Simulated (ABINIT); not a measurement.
# Quasiparticle gap of SnS2 (Berndtite-2T) in ABINIT

Aim: the G0W0 gap of SnS2 (Berndtite-2T) on LDA, step by step.

Program: ABINIT 10.8.3. Level of theory: LDA and many-body steps on it, plane waves. Results are calculated unless marked as measured.

The database entry behind the starting cell differs from later determinations by our own check (c about 0.5 % short), so it need not match the best structure at ambient conditions.

**1. Set-up**

It takes space group P-3m1 (No. 164, trigonal). Conventional cell: a = 3.639 Å, b = 3.639 Å, c = 5.868 Å, α = 90.00°, β = 90.00°, γ = 120.00°. Nearest to Sn lie 6 S at 2.56 Å. Nearest to S lie 3 Sn at 2.56 Å. Farther neighbours and most contacts between anions are not listed.

The cell and positions come from the Crystallography Open Database and are kept as given unless a step says otherwise.

**2. Ground state**

This step: ABINIT 10.8.3; DFT, LDA, plane waves, norm-conserving pseudopotentials.

The ground-state density comes first.

Contents of run.abi:

```
acell 3*1.0 Angstrom
rprim 
  3.639000000016 -0.000000000004 0.000000000000
  -1.819500000005 3.151466444388 0.000000000000
  0.000000000000 0.000000000000 5.868000000000
ntypat 2
znucl 50 16
natom 3
typat 1 2 2
xred 
  0.000000000000 0.000000000000 0.000000000000
  0.333333333333 0.666666666667 0.250000000000
  0.666666666667 0.333333333333 0.750000000000
pp_dirpath "pseudos"
pseudos "Sn.upf, S.upf"
ecut 38
ngkpt 6 6 4
nshiftk 1
shiftk 0 0 0
kptopt 1
chksymbreak 0
nband 22
occopt 1
tolvrs 1e-10
nstep 60
prtwf 0
indata_prefix "in"
outdata_prefix "out"
tmpdata_prefix "tmp"
```

On the command line:

```console
OMP_NUM_THREADS=1 mpirun -n 4 abinit run.abi > log
```

Numbers of over 12 decimals in the logs are rounded to 6 here.

Output:

```text
.Version 10.8.3 of ABINIT. v10.8.2 released Aug 2026.

 Symmetries : space group P-3 m 1 (#164); Bravais hP (primitive hexag.)
================================================================================
 Values of the parameters that define the memory need of the present run
     intxc =       0    ionmov =       0      iscf =       7    lmnmax =       6
     lnmax =       6     mgfft =      64  mpssoang =       3    mqgrid =    3078
     natom =       3  nloc_mem =       1    nspden =       1   nspinor =       1
    nsppol =       1      nsym =      12    n1xccc =    2501    ntypat =       2
    occopt =       1   xclevel =       1
-    mband =          22        mffmem =           1         mkmem =           6
       mpw =        5137          nfft =      102400          nkpt =          24
================================================================================
  Rough estimation (10% accuracy) of disk space for files :
================================================================================

--------------------------------------------------------------------------------
------------- Echo of variables that govern the present computation ------------
--------------------------------------------------------------------------------
 -outvars: echo values of preprocessed input variables --------
            acell      1.8897261259E+00  1.8897261259E+00  1.8897261259E+00 Bohr

      chksymbreak           0
             ecut      3.80000000E+01 Hartree
-          fftalg         312

              ixc       -1012
              kpt      0.00000000E+00  0.00000000E+00  0.00000000E+00
                       1.66666667E-01  0.00000000E+00  0.00000000E+00
                       3.33333333E-01  0.00000000E+00  0.00000000E+00
                       5.00000000E-01  0.00000000E+00  0.00000000E+00
                       1.66666667E-01  1.66666667E-01  0.00000000E+00
                       3.33333333E-01  1.66666667E-01  0.00000000E+00
                       3.33333333E-01  3.33333333E-01  0.00000000E+00
                       0.00000000E+00  0.00000000E+00  2.50000000E-01
                       1.66666667E-01  0.00000000E+00  2.50000000E-01
   [... 13 further rows ...]
                       3.33333333E-01  1.66666667E-01  5.00000000E-01
                       3.33333333E-01  3.33333333E-01  5.00000000E-01
         kptrlatt        6    0    0      0    6    0      0    0    4
          kptrlen      4.12602802E+01
P           mkmem           6
            natom           3
            nband          22
            ngfft          40      40      64
             nkpt          24
            nstep          60
             nsym          12
           ntypat           2
              occ      2.000000  2.000000  2.000000  2.000000  2.000000  2.000000
                       2.000000  2.000000  2.000000  2.000000  2.000000  2.000000
                       2.000000  2.000000  2.000000  2.000000  2.000000  0.000000
                       0.000000  0.000000  0.000000  0.000000
            prtwf           0
            rprim      3.6390000000E+00 -4.0000000000E-12  0.0000000000E+00
[...]
spgroup         164

           tolvrs      1.00000000E-10

             xred      0.0000000000E+00  0.0000000000E+00  0.0000000000E+00
[...]
znucl       50.00000   16.00000

================================================================================

 chkinp: Checking input parameters for consistency.

================================================================================
== DATASET  1 ==================================================================
-   mpi_nproc: 4, omp_nthreads: 1 (-1 if OMP is not activated)

--- !DatasetInfo
iteration_state: {dtset: 1, }
dimensions: {natom: 3, nkpt: 24, mband: 22, nsppol: 1, nspinor: 1, nspden: 1, mpw: 5137, }
cutoff_energies: {ecut:  38.0, pawecutdg:  -1.0, }
electrons: {nelect:   3.40000000E+01, charge:   0.00000000E+00, occopt:   1.00000000E+00, tsmear:   1.00000000E-02, }

 Real(R)+Recip(G) space primitive vectors, cartesian coordinates (Bohr,Bohr^-1):
 R(1)=  6.8767134  0.0000000  0.0000000  G(1)=  0.1454183  0.0839573  0.0000000
 R(2)= -3.4383567  5.9554085  0.0000000  G(2)=  0.0000000  0.1679146  0.0000000
 R(3)=  0.0000000  0.0000000 11.0889129  G(3)=  0.0000000  0.0000000  0.0901802
 Unit cell volume ucvol=  4.5413131E+02 bohr^3
 Angles (23,13,12)=  9.00000000E+01  9.00000000E+01  1.20000000E+02 degrees

 getcut: wavevector=  0.0000  0.0000  0.0000  ngfft=  40  40  64
         ecut(hartree)=     38.000   => boxcut(ratio)=   2.07986

--- Pseudopotential description ------------------------------------------------
- Sn Generated using ONCVPSP code by D. R. Hamann
- 50.00000  22.00000  180309                  znucl, zion, pspdat
12 -1012 2 -1 1608                            pspcod,pspxc,lmax,lloc,mmax
     nproj     2     2     2
  pspatm : epsatm=   27.51067946
         --- l  ekb(1:nproj) -->
[...]
pspatm: atomic psp has been read  and splines computed

- S Generated using ONCVPSP code by D. R. Hamann
- 16.00000   6.00000  180309                  znucl, zion, pspdat
12 -1012 2 -1 1132                            pspcod,pspxc,lmax,lloc,mmax
     nproj     2     2     2
  pspatm : epsatm=    8.64647033
         --- l  ekb(1:nproj) -->
[...]
pspatm: atomic psp has been read  and splines computed

   1.52332308E+03                                ecore*ucvol(ha*bohr**3)
--------------------------------------------------------------------------------

_setup2: Arith. and geom. avg. npw (full set) are    5081.979    5081.955

================================================================================

--- !BeginCycle
iteration_state: {dtset: 1, }
solver: {iscf: 7, nstep: 60, nline: 4, wfoptalg: 0, }
tolerances: {tolvrs: 1.00E-10, }

     iter   Etot(hartree)      deltaE(h)  residm     vres2
 ETOT  1  -243.14732806437    -2.431E+02 3.495E-01 3.006E+02
 ETOT  2  -243.63675502134    -4.894E-01 1.898E-02 7.299E+01
 ETOT  3  -243.64473923721    -7.984E-03 8.019E-03 7.657E-01
 ETOT  4  -243.64479361274    -5.438E-05 3.335E-03 3.727E-02
 ETOT  5  -243.64479704691    -3.434E-06 3.188E-03 3.444E-03
 ETOT  6  -243.64479830187    -1.255E-06 5.236E-04 3.074E-05
 ETOT  7  -243.64479830453    -2.667E-09 7.961E-04 2.126E-05
 ETOT  8  -243.64479830615    -1.615E-09 9.090E-05 1.573E-07
 ETOT  9  -243.64479830613     1.651E-11 1.429E-04 1.189E-09
 ETOT 10  -243.64479830613    -1.904E-12 3.793E-05 8.581E-11

 At SCF step   10       vres2   =  8.58E-11 < tolvrs=  1.00E-10 =>converged.

 Cartesian components of stress tensor (hartree/bohr^3)
  sigma(1 1)=  2.06160701E-04  sigma(3 2)=  0.00000000E+00
  sigma(2 2)=  2.06160701E-04  sigma(3 1)=  0.00000000E+00
  sigma(3 3)=  2.13386692E-04  sigma(2 1)=  1.11753112E-15

--- !ResultsGS
iteration_state: {dtset: 1, }
comment   : Summary of ground state results
lattice_vectors:
- [  6.8767134,  -0.0000000,   0.0000000, ]
- [ -3.4383567,   5.9554085,   0.0000000, ]
- [  0.0000000,   0.0000000,  11.0889129, ]
lattice_lengths: [   6.87671,    6.87671,   11.08891, ]
lattice_angles: [ 90.000,  90.000, 120.000, ] # degrees, (23, 13, 12)
lattice_volume:   4.5413131E+02
convergence: {deltae: -1.904E-12, res2:  8.581E-11, residm:  3.793E-05, diffor: null, }
etotal    :  -2.43644798E+02
entropy   :   0.00000000E+00
fermie    :   1.71947072E-01
cartesian_stress_tensor: # hartree/bohr^3
- [  2.06160701E-04,   1.11753112E-15,   0.00000000E+00, ]
- [  1.11753112E-15,   2.06160701E-04,   0.00000000E+00, ]
- [  0.00000000E+00,   0.00000000E+00,   2.13386692E-04, ]
pressure_GPa:  -6.1363E+00
xred      :
- [  0.0000E+00,   0.0000E+00,   0.0000E+00, Sn]
- [  3.3333E-01,   6.6667E-01,   2.5000E-01,  S]
- [  6.6667E-01,   3.3333E-01,   7.5000E-01,  S]
cartesian_forces: # hartree/bohr
- [  1.03544279E-42,   9.41946732E-31,   4.51750905E-21, ]
- [ -2.44724940E-30,   8.00654722E-30,   7.36435569E-05, ]
- [  2.44724940E-30,  -8.94849395E-30,  -7.36435569E-05, ]
force_length_stats: {min:   4.51750905E-21, max:   7.36435569E-05, mean:   4.90957046E-05, }

 Integrated electronic density in atomic spheres:
 ------------------------------------------------
 Atom  Sphere_radius  Integrated_density
[...]
2        2.00000          3.85715620
    3        2.00000          3.85715620
================================================================================

 ----iterations are completed or convergence reached----

 Mean square residual over all n,k,spin=   18.391E-08; max=  37.926E-06
 reduced coordinates (array xred) for    3 atoms
       0.000000000000      0.000000000000      0.000000000000
       0.333333333333      0.666666666667      0.250000000000
       0.666666666667      0.333333333333      0.750000000000
 rms dE/dt=  3.8496E-04; max dE/dt=  8.1663E-04; dE/dt below (all hartree)
    1       0.000000000000      0.000000000000      0.000000000000
    2       0.000000000000     -0.000000000000     -0.000816626989
    3      -0.000000000000      0.000000000000      0.000816626989

 cartesian coordinates (angstrom) at end:
    1      0.000000     0.000000     0.000000
    2      2e-12     2.100978     1.467000
    3      1.819500     1.050489     4.401000

 cartesian forces (hartree/bohr) at end:
    1      0.000000     0.000000     0.000000
    2     -0.000000     0.000000     7.36436e-05
    3      0.000000    -0.000000    -7.36436e-05
 frms,max,avg= 3.4715906E-05 7.3643557E-05   0.000E+00  0.000E+00  0.000E+00 h/b

 cartesian forces (eV/Angstrom) at end:
    1      0.000000     0.000000     0.000000
    2     -0.000000     0.000000     0.0037869
    3      0.000000    -0.000000    -0.0037869
 frms,max,avg= 1.7851636E-03 3.7869040E-03   0.000E+00  0.000E+00  0.000E+00 e/A
 length scales=  1.889726125908  1.889726125908  1.889726125908 bohr
              =  1.000000000000  1.000000000000  1.000000000000 angstroms
 prteigrs : about to open file out_EIG
 Fermi (or HOMO) energy (hartree) =   0.17195   Average Vxc (hartree)=  -0.37695
 Eigenvalues (hartree) for nkpt=  24  k points:
 kpt#   1, nband= 22, wtk=  0.00694, kpt=  0.0000  0.0000  0.0000 (reduced coord)
  -4.55288   -2.93252   -2.93252   -2.93227   -0.59677   -0.59677   -0.59483   -0.59384
  -0.59384   -0.33940   -0.26043   -0.04064    0.14707    0.14707    0.15794    0.15794
   0.17195    0.23508    0.29847    0.36542    0.36542    0.49470
 prteigrs : prtvol=0 or 1, do not print more k-points.

--- !EnergyTerms
iteration_state     : {dtset: 1, }
comment             : Components of total free energy in Hartree
kinetic             :  8.47731570640159E+01
hartree             :  1.00315748273631E+02
xc                  : -3.31594956438772E+01
Ewald energy        : -1.11605022302957E+02
psp_core            :  3.35436697286775E+00
local_psp           : -2.83735517091652E+02
non_local_psp       : -3.58803557816229E+00
total_energy        : -2.43644798306135E+02
total_energy_eV     : -6.62991271353236E+03
band_energy         : -3.28612212849182E+01

 Cartesian components of stress tensor (hartree/bohr^3)
  sigma(1 1)=  2.06160701E-04  sigma(3 2)=  0.00000000E+00
  sigma(2 2)=  2.06160701E-04  sigma(3 1)=  0.00000000E+00
  sigma(3 3)=  2.13386692E-04  sigma(2 1)=  1.11753112E-15

-Cartesian components of stress tensor (GPa)         [Pressure= -6.1363E+00 GPa]
- sigma(1 1)=  6.06545722E+00  sigma(3 2)=  0.00000000E+00
- sigma(2 2)=  6.06545722E+00  sigma(3 1)=  0.00000000E+00
- sigma(3 3)=  6.27805323E+00  sigma(2 1)=  3.28789007E-11

== END DATASET(S) ==============================================================
================================================================================

 -outvars: echo values of variables after computation  --------
           etotal     -2.4364479831E+02
            nband          22
             nkpt          24
          spgroup         164
 [... the other variables as echoed above ...]

 Calculation completed.
```

Run time: 21 s. Hardware: 4 MPI ranks of Arm Neoverse V2, shared host; peak memory 0.35 GiB.

Numbers from this step:

```
total energy               : -6629.9127 eV
gap                        : 1.276 eV
k of the valence top       : 0, 0, 0
k of the conduction bottom : 0.5, 0, 0.25
least direct gap           : 1.718 eV
pressure                   : -6.136 GPa
```

The gap is indirect, with the least direct gap 0.44 eV higher.

The cutoff was set for levels, not for stress, so the pressure can be off by some GPa.

(Part 1 of 3 ends here.)

[Paths, hosts, dates, memory and timing lines, banners, echoed tables and standing remarks are left out of the program output.]

[Logs are printed without paths, hosts, clocks, repeated set-up lines and the standing remarks that a program may print on its own settings, such as how far it seeks lower states.]

[Runs of the session that timed out or met a known fault of the program may be left out.]

[Hosts, paths, dates, database ids (printed as entryN), source tags and the programs' standing remarks are cut or masked in the printed files.]

[G0W0 gaps are taken among the corrected bands and points alone; a level outside them can change the order at an edge.]

[Where the unnamed code stands beside ABINIT at settings called matched, ABINIT's density can come from a denser mesh and the files from another edition; pairs whose starting gaps differed by over 0.03 eV were left out, so agreement reads better than it is.]
